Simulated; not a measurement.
# SiC (F-43m): V_Si, q = +1, part 2 of 2

Aim: the structure, spin and electronic states of V_Si in SiC (F-43m) with charge +1. The model is a cell of 54 host atoms with 1 Si taken out.

Plane-wave PAW DFT, r2SCAN; relaxation and single points of a defect supercell at fixed charge in a uniform background.

So far: The starting structure; Relaxation, r2SCAN.

### Step 3. Single point on the relaxed structure

Level of this step: plane-wave PAW DFT, r2SCAN; single point of a charged defect supercell on the structure relaxed with r2SCAN; PAW set soft_1.

This run also reports how far each state near the gap is spread, and the spin density at the nuclei.

qp1_M3.point/input.yaml

```yaml
crystal:
  checkpoint: "../qp1_M3.relax.run"
  host: checkpoint
total_charge: 1
basis:
  ecutwfc: 500
  xc_grid: 2
hamiltonian:
  xc: r2scan
  pseudopotentials: { kind: paw, paw: { folder: soft_1 } }
kpoints:
  mp_grid: { grid: [2, 2, 2], shift: [0.5, 0.5, 0.5] }
magnetization:
  spin_polarized: true
  initial_magnetization: 3
  spin_locking: { lock_magnetization: hard }
scf:
  occupations: { method: fixed }
  max_iter: 80
output:
  forces: true
  eigenvalues: true
  charged_corrections:
    epsilon: 7.06
    static_epsilon: 10.43
    defect_position: [0.333333, 0.666667, 0.666667]
  eigenstates: { localisation: true }
  populations: true
  efg: {}
  band_densities: [{ bands: [v1, v1] }, { bands: [c1, c1] }]
  write_density: true
  write_potential: true
  volumetric_format: npy
checkpoint:
  read: "../qp1_M3.relax.run"
  write: "../qp1_M3.point.run"
  compress: false
  write_wavefunctions: false
  write_every: 100000
```

Launch:

```sh
$ dft run input.yaml --threads 8 --pin off --max-ram 15073MiB --backend cpu --events-out ev --progress --plain --runs-dir out
```

Numbers of over 12 decimals in the logs are rounded to 6 here.

Output:

```text
[...]
crystal.checkpoint: the structure is that of <dir>, a `relax` run, at its step 5: its result, under r2scan at a charge of 1 e; 53 atoms read, 0 with a starting moment; crystal.structure_sha256 for this input is
[...]
Crystal: 53 atoms, lattice volume = 509.401 Å³
Basis set: ecut = 500 eV, 12939 PW (Γ), exchange–correlation on 144×144×144 points (8 copies of the dense FFT grid, shifted against one another)
Bands: 160, of which v1, the nominal top of the filled ones, is band 106 counted from 1 (105 counted from 0)
Symmetry: 1 space group operations
[...]
k-points: 4 of 8 (time reversal used)
[...]
Stability of the state it starts from, as read at its close in the collinear treatment: not read, because the mixer in use, unlike msr1, does not test its closes by its own steps (another_mixer); its run was given moments
Starting moments: Σ|m| = 3 μB on 53 of 53 sites; this step starts from the density that it was given
[...]
SCF iter   1: F=—  HF=-23425.416862 eV  |F-HF|=—  |Δ(HF+E_count)|=         —  Δρ=7.59e-7 (↑6.88e-7 ↓7.59e-7)  dr2=7.48e-9  dr2_τ=4.97e-11  dr2_m=2.14e-10  M=3.000 μB ∫|m|=4.252 μB  β_m=1.20  ethr=1.12e-11  ⟨swp⟩=3.5  Hψ=2998  notcnv=0
[...]
SCF iter   2: F=-23425.416862 eV  HF=-23425.416862 eV  |F-HF|=2.64e-9  |Δ(HF+E_count)|=   2.70e-9  Δρ=6.04e-7 (↑5.21e-7 ↓6.04e-7)  dr2=4.42e-9  dr2_τ=2.65e-11  dr2_m=7.06e-11  M=3.000 μB ∫|m|=4.252 μB  ethr=3.54e-12  ⟨swp⟩=7.0  Hψ=5903  notcnv=0
SCF 1 converged in 2 iterations: F = -23425.416862 eV  dr2 = 4.42e-9
[...]
this state was not tested for a lower state beside it, because the mixer in use, unlike msr1, does not test its closes by its own steps (another_mixer; see scf.mixing.algorithm and scf.lower_state_search)
SCF converged after 2 iterations
Magnetization: 3.0000 μB (107.0000 up, 104.0000 down)
Absolute magnetization: 4.2628 μB (∫|ρ↑−ρ↓|, with the PAW one-centre terms)
[...]
Per-site moments (μB) at R_I (Å): [(0.00168356, 0.753006), (0.023435, 0.753006), (0.00176857, 0.752642), [... 50 left out ...]
Free energy (F): -23425.416862 eV
[...]
Internal energy: -23425.416862 eV  (E = F + TS)
E sigma→0 (E₀):  -23425.416862 eV
Fermi energy:    10.177178 (↑ 10.406844, ↓ 9.947512) eV
[...]
--- Forces (eV/Å), atoms counted from 1 ---
  atom   1  Si     0.00954503    -0.00943571    -0.00457592
  atom   2  C     -0.01633612     0.00842708     0.00643780
  [... 2 atoms left out ...]
  atom   5  Si     0.00391863    -0.00307734     0.00385033
  [... 7 atoms left out ...]
  atom  13  Si     0.00550527    -0.00019222    -0.00350900
  [... 3 atoms left out ...]
  atom  17  Si     0.00800501    -0.00113840    -0.00273999
  atom  18  C      0.01078112    -0.01070861    -0.00916031
  [... 11 atoms left out ...]
  atom  30  C     -0.00480922     0.00713560     0.00054710
  [... 2 atoms left out ...]
  atom  33  Si     0.01131135    -0.00348946    -0.00109973
  atom  34  C     -0.00476865    -0.00032955     0.00711127
  atom  35  C     -0.00216565     0.00734816     0.00743857
  [... 10 atoms left out ...]
  atom  46  Si     0.00447687    -0.00062716     0.00077498
  [... 3 atoms left out ...]
  atom  50  Si     0.01031472     0.00701905    -0.00439026
  [... 3 atoms left out ...]
  max |Σ_I F_I| component: 6.66e-3 eV/Å
--- PAW observables at the nuclei: V_zz in 10²¹ V/m², potentials from the cell's mean, atoms counted from 1 ---
  [... 8 lines on atoms farther from the defect left out ...]
  atom   5  Si V_zz =    +1.171627   η = 0.3068   by run symmetry: allowed
            electrostatic potential = -1362.926900 V   contact ρ = 12850.533284 e/Å³   contact ρ_s (e/Å³): all electrons +0.138174, valence +0.128806
  [... 14 lines on atoms farther from the defect left out ...]
  atom  13  Si V_zz =    +1.195508   η = 0.3651   by run symmetry: allowed
[...]
atom  17  Si V_zz =    +1.124237   η = 0.4796   by run symmetry: allowed
[...]
atom  18  C  V_zz =    +5.830926   η = 0.0375   by run symmetry: allowed
[...]
atom  30  C  V_zz =    +3.912746   η = 0.0993   by run symmetry: allowed
[...]
atom  33  Si V_zz =    -1.146881   η = 0.3607   by run symmetry: allowed
[...]
atom  34  C  V_zz =    +3.865742   η = 0.1181   by run symmetry: allowed
[...]
atom  35  C  V_zz =    +3.834210   η = 0.0569   by run symmetry: allowed
[...]
atom  46  Si V_zz =    +1.165019   η = 0.6735   by run symmetry: allowed
[...]
atom  50  Si V_zz =    +1.132873   η = 0.7102   by run symmetry: allowed
[...]
--- Charged-cell corrections in eV (Makov–Payne, q = +1.000 e, ε = 7.060 of the electrons, 10.430 with the ions) ---
[...]
E_corr1          = +0.368811  (monopole, q²α_M/2εL)
  F Makov-Payne    = n/a  (the rows are of the electrons' constant alone; dft place-levels tells what screens the charge)
[...]
--- Band table (eV; the first three rows and the last of 8) ---
[...]
[... further k-points left out ...]
--- Löwdin populations: 53 sites ---
  site symbol       q [e]    m [muB]
     0     Si      2.8707    -0.0040
     1      C      5.0009     0.0380
  [... 2 atoms left out ...]
     4     Si      2.8842     0.0158
  [... 7 atoms left out ...]
    12     Si      2.8842     0.0157
  [... 3 atoms left out ...]
    16     Si      2.8843     0.0149
    17      C      4.7172    -0.4934
  [... 11 atoms left out ...]
    29      C      4.7515     0.7960
  [... 2 atoms left out ...]
    32     Si      2.8817    -0.0218
    33      C      4.7514     0.7960
    34      C      4.7526     0.7861
  [... 10 atoms left out ...]
    45     Si      2.8853    -0.0282
  [... 3 atoms left out ...]
    49     Si      2.8859    -0.0285
  [... 3 atoms left out ...]
  spilling = 0.010579 (of n_electrons = 211.000000)
--- Band densities, each state counted as filled ---
  window                                       electrons  max residual (eV)  cut levels
  bands: [v1, v1]                    1.000000 + 1.000000             1.5e-5           0
  bands: [c1, c1]                    1.000000 + 1.000000             1.7e-5           0
```

Run time: 47 s. Hardware: 8 threads of Arm Neoverse N1, shared host; peak memory 3.8 GiB.

From eigenstates.tsv, first k-point; energies on the run's zero. The participation number counts the atoms that a state is spread over, of 53; bands count from 0.

```
spin  band  energy (eV)  occupation  participation  largest share on  share
down    98        9.249        1.00           32.0               C43   0.07
down    99        9.307        1.00           38.0               C10   0.04
down   100        9.343        1.00           36.6               C41   0.04
down   101        9.495        1.00           34.6               C35   0.06
down   102        9.517        1.00           34.6               C35   0.06
down   103        9.947        1.00           36.4               C22   0.04
down   104        9.978        0.00           36.1               C26   0.04
down   105       11.229        0.00            8.4               C18   0.25
down   106       12.105        0.00            6.6               C35   0.33
down   107       12.547        0.00            5.1               C30   0.31
down   108       13.258        0.00           48.0               Si9   0.03
  up   101        9.340        1.00           33.9               C16   0.05
  up   102        9.369        1.00           35.8               C53   0.05
  up   103        9.747        1.00           32.3               C10   0.05
  up   104        9.819        1.00           35.4               C35   0.05
  up   105       10.033        1.00            6.8               C35   0.35
  up   106       10.407        1.00            7.7               C30   0.24
  up   107       11.600        0.00            3.5               C18   0.52
  up   108       13.197        0.00           48.5              Si40   0.03
  up   109       13.234        0.00           48.1               Si9   0.03
  up   110       13.243        0.00           48.2               Si9   0.03
  up   111       14.043        0.00           45.0              Si17   0.04
```

Under r2SCAN at the first k-point of a 2×2×2 shifted mesh, the highest filled state is spin up, spread over 8 of 53 atoms, and the lowest empty one, 0.43 eV below it, is spin down, spread over 36 of 53 atoms.

Valence electrons by atom (Löwdin), nearest atoms first, with the excess over far atoms of the same element, which can also hold differences between inequivalent host sites (the log counts sites from 0):

```
atom  distance from the centre (Å)  electrons  excess
 C18                          1.89      4.717  -0.274
 C34                          1.92      4.751  -0.240
 C30                          1.93      4.752  -0.240
 C35                          1.93      4.753  -0.239
Si17                          2.96      2.884   0.010
 Si5                          2.97      2.884   0.010
Si13                          2.97      2.884   0.010
Si33                          2.97      2.882   0.008
```

The largest moments in the atoms' spheres: C34 0.40, C30 0.40, C35 0.40, C18 -0.23, C32 0.08, C24 0.07 μB.

Isotropic hyperfine couplings from the contact spin densities (Fermi contact term with core polarisation, no dipolar part), the largest:

```csv
atom,isotope,distance from the centre (Å),contact spin density (e/Å³),A (MHz)
C35,13C,1.93,1.11,61.7
C30,13C,1.93,1.11,61.7
C34,13C,1.92,1.11,61.6
C18,13C,1.89,-0.422,-23.4
Si50,29Si,2.97,-0.316,13.9
Si52,29Si,2.98,-0.316,13.9
Si46,29Si,2.98,-0.311,13.6
C24,13C,4.60,0.238,13.2
C20,13C,4.60,0.238,13.2
C32,13C,4.60,0.238,13.2
```

Spin density in the ac plane at fractional y = 0.667, through the centre, with atoms of Si within 0.45 Å of it.

Ten even steps from '0' (-0.14 e/Å³) to '9' (0.20 e/Å³), each cell a mean:
```
4444444444444444444444444
4444444443444444444444444
4444344444444444444444443
3443334455544444444444443
3431123457854444344444443
4430013457995444344444444
4442013345786434444443444
4443223344566544444444344
4444333444444444444444444
4444434445544444444444444
4444444456654444444444444
4444444457986444444444444
4444444446997544444444444
4444444444565444444444444
4444444443344434444444444
4444444444444444444444444
4444444444444444444444444
4444444444444444344444444
4444444444444444444444444
4444444444444444444444444
4444444444444444444444444
4444444444444444444443344
4444444444444444444444444
4444444444444444444444444
```
Columns run along a (9.0 Å), rows up along c (9.0 Å). Atoms in or near the plane, at fractional coordinates: Si at (0.01, 0.00), Si at (0.00, 0.33), Si at (0.00, 0.66), Si at (0.33, 0.00), Si at (0.33, 0.34), Si at (0.67, 0.00), Si at (0.67, 0.34), Si at (0.67, 0.67).

Valence density in the ac plane at fractional y = 0.667, through the centre, with atoms of Si within 0.45 Å of it. It is the smooth field of the valence electrons, not physical close to the nuclei.

Values in e/Å³, 13 rows by 16 columns, each cell a mean:
```
0.3 0.3 0.2 0.2 0.3 0.3 0.3 0.3 0.2 0.2 0.3 0.3 0.3 0.2 0.2 0.3
0.6 0.7 0.3 0.1 0.1 0.4 0.7 0.5 0.2 0.1 0.3 0.7 0.6 0.3 0.1 0.2
0.6 1.0 0.6 0.2 0.1 0.2 0.6 0.9 0.6 0.3 0.3 0.7 1.0 0.7 0.4 0.3
0.4 0.8 0.6 0.2 0.1 0.1 0.2 0.5 0.7 0.5 0.2 0.6 0.8 0.8 0.6 0.3
0.2 0.3 0.3 0.1 0.1 0.0 0.0 0.1 0.2 0.3 0.2 0.2 0.4 0.3 0.3 0.3
0.5 0.6 0.3 0.1 0.1 0.1 0.1 0.1 0.1 0.1 0.3 0.6 0.5 0.2 0.1 0.3
0.6 0.9 0.7 0.3 0.2 0.3 0.5 0.5 0.3 0.2 0.3 0.7 0.9 0.5 0.2 0.2
0.5 0.9 0.9 0.7 0.3 0.4 0.8 0.9 0.8 0.5 0.3 0.7 1.0 0.9 0.6 0.3
0.2 0.4 0.5 0.5 0.3 0.2 0.4 0.5 0.5 0.4 0.2 0.3 0.5 0.5 0.5 0.2
0.4 0.4 0.2 0.1 0.2 0.4 0.4 0.3 0.2 0.2 0.3 0.4 0.4 0.2 0.2 0.3
0.6 0.8 0.5 0.2 0.2 0.4 0.8 0.6 0.3 0.2 0.3 0.7 0.8 0.4 0.2 0.2
0.6 1.0 1.0 0.6 0.3 0.4 0.9 1.0 0.7 0.4 0.3 0.7 1.0 0.8 0.5 0.3
0.3 0.6 0.6 0.6 0.4 0.2 0.5 0.6 0.6 0.5 0.2 0.4 0.6 0.6 0.6 0.3
```
Columns run along a (9.0 Å), rows up along c (9.0 Å). Atoms in or near the plane, at fractional coordinates: Si at (0.01, 0.00), Si at (0.00, 0.33), Si at (0.00, 0.66), Si at (0.33, 0.00), Si at (0.33, 0.34), Si at (0.67, 0.00), Si at (0.67, 0.34), Si at (0.67, 0.67).

Electrostatic potential energy in the ac plane at fractional y = 0.667, through the centre, with atoms of Si within 0.45 Å of it. With pseudopotentials it is smooth inside the atoms' cores, unlike the true potential.

Ten even steps from '_' (-24 eV) to '@' (15 eV), each cell a mean:
```
--....**%%%%++__::::__++%%%%##....--__--%%%%%%==__
..__::**%%@@%%++..__..++%%%%%%**::____--##%%%%##==
**++**##%%@@@@%%##++++##%%@@@@%%##**++**%%%%@@%%%%
%%####%%@@@@@@@@@@%%####%%%%%%%%%%%%####%%%%%%%%%%
%%##++**%%@@@@@@@@%%**++##%%######%%**==**%%######
++**++++##@@@@@@@@@@##++**##++::--****==++##**--::
__--**##%%@@@@@@@@@@@@%%####--____..++######++____
**..==%%@@@@@@@@@@@@@@@@@@%%==__**==..**%%%%**..--
==....**%%@@@@@@@@@@@@@@@@@@##..::--__--%%%%%%==__
____..**%%@@@@@@@@@@@@@@@@@@%%**::____--##%%%%##==
**++++##%%@@@@@@@@@@@@@@@@@@@@%%##++++**%%%%@@%%%%
%%##**##%%%%%%@@@@@@%%%%@@@@%%%%%%%%####%%%%%%%%%%
%%##==++##%%####%%%%****%%%%##**##%%**==**%%######
==**++==****--..--****++**##==..::++**==++##**::::
__--**####**..__....**######--__....==######==__..
**__==##%%##::::##::::##%%##==__**==__++%%%%**__==
--....##%%%%++..::::__++%%%%##::..--__--%%%%##==__
..__::**%%%%%%++::__..++%%%%%%##--____==##%%%%##==
**++**##%%@@%%%%##++++##%%@@@@%%##**++**%%%%@@%%%%
%%##**##%%%%%%%%%%##**##%%%%%%%%%%%%####%%%%%%%%%%
%%##==++##%%########++==##%%######%%**==**%%######
==**++==****--::--****==++##++::::++**====##**--::
__::**####**..__....**######--__....==######++____
**..--##%%##..::##::::##%%%%==__**==__**%%%%**..--
```
Columns run along a (9.0 Å; values clipped at the 3rd and 97th percentile), rows up along c (9.0 Å). Atoms in or near the plane, at fractional coordinates: Si at (0.01, 0.00), Si at (0.00, 0.33), Si at (0.00, 0.66), Si at (0.33, 0.00), Si at (0.33, 0.34), Si at (0.67, 0.00), Si at (0.67, 0.34), Si at (0.67, 0.67).

From the caveats of place-levels on the r2SCAN run of this state at a 2×2×2 shifted mesh, each cut to its opening words:

- charge +1 (3 μB): it parts from the run at its places by a charge that spreads by about 2.2 Å along one vector (1.3 Å or more is wide), by its potential at epsilon 7.06, taken [...]
- charge +1 (3 μB): its moments are held at its close (magnetization.spin_locking), by a field of 0.232 eV a Bohr magneton, and its energy and levels are of the state that this [...]
- charge +1 (3 μB): filled levels lie above empty ones at the fixed electron count
- charge +1 (3 μB): flagged: stability check not made

### Step 4. Outcome

| Item | Value |
| --- | --- |
| charge | +1 |
| total moment | 3.00 μB, locked in the input |
| energy over the lowest state of this charge, uncorrected | 0.51 eV |
| energy gained in the first finished relaxation of this state as set up | 2.41 eV, from the randomly displaced start |
| largest displacement from the ideal sites | 0.10 Å |
| atoms nearest to the centre | C 1.89, C 1.92, C 1.93, C 1.93, Si 2.96, Si 2.97, Si 2.97, Si 2.97, Si 2.97, Si 2.98, Si 2.98, Si 2.98, Si 2.98, Si 2.99 Å |
| highest filled state at the first k-point | spin up, spread over 8 of 53 atoms |
| lowest empty state at the first k-point | 0.43 eV below it, spin down, spread over 36 of 53 atoms |
| largest moment in an atom's sphere | 0.40 μB on C34; 2 others come within a tenth of that |

**Reading.** At charge +1 the cell relaxes by 2.41 eV from its start (a figure that depends in part on that start) in its first finished relaxation; after the last one (r2SCAN) atoms stand up to 0.10 Å from the ideal sites; at the first k-point the highest filled state is spread over 8 of 53 atoms and the lowest empty one lies 0.43 eV below it. place-levels (r2SCAN) holds charge +1 at 1 μB (lowest) and 3 μB (0.49 eV over the lowest), and puts (+2/+1) at -0.16 eV (with band filling) and (+1/0) at 0.15 eV above the valence top, with a gap of 1.64 eV. Another run of this charge, with another spin or start, lies 0.51 eV lower under r2SCAN at a 2×2×2 shifted mesh, so this is not the ground state. The energy fell by 2.412 eV from the randomly displaced start; against the sites as typed, C30 ends farthest off, by 0.10 Å, once the mean shift is taken out. Under r2SCAN the spin or a carrier reads as spread out; as far as it is, those hyperfine couplings shrink as the cell grows and aren't those of a centre alone. Limits: the images are only 9.0 Å apart; r2SCAN makes the gap too small and tends to spread out bound carriers.

[Logs are printed without paths, hosts, clocks, repeated set-up lines and the standing remarks that a program may print on its own settings, such as how far it seeks lower states.]

[Hosts, paths, dates, database ids (printed as entryN), source tags and the programs' standing remarks are cut or masked in the printed files.]

[A defect's name tells the site on which it was built; relaxed atoms can leave that site.]

[For some hosts the program warned that the k-mesh of the response run may be too coarse for force constants and the static dielectric constant; such warnings are not shown here.]
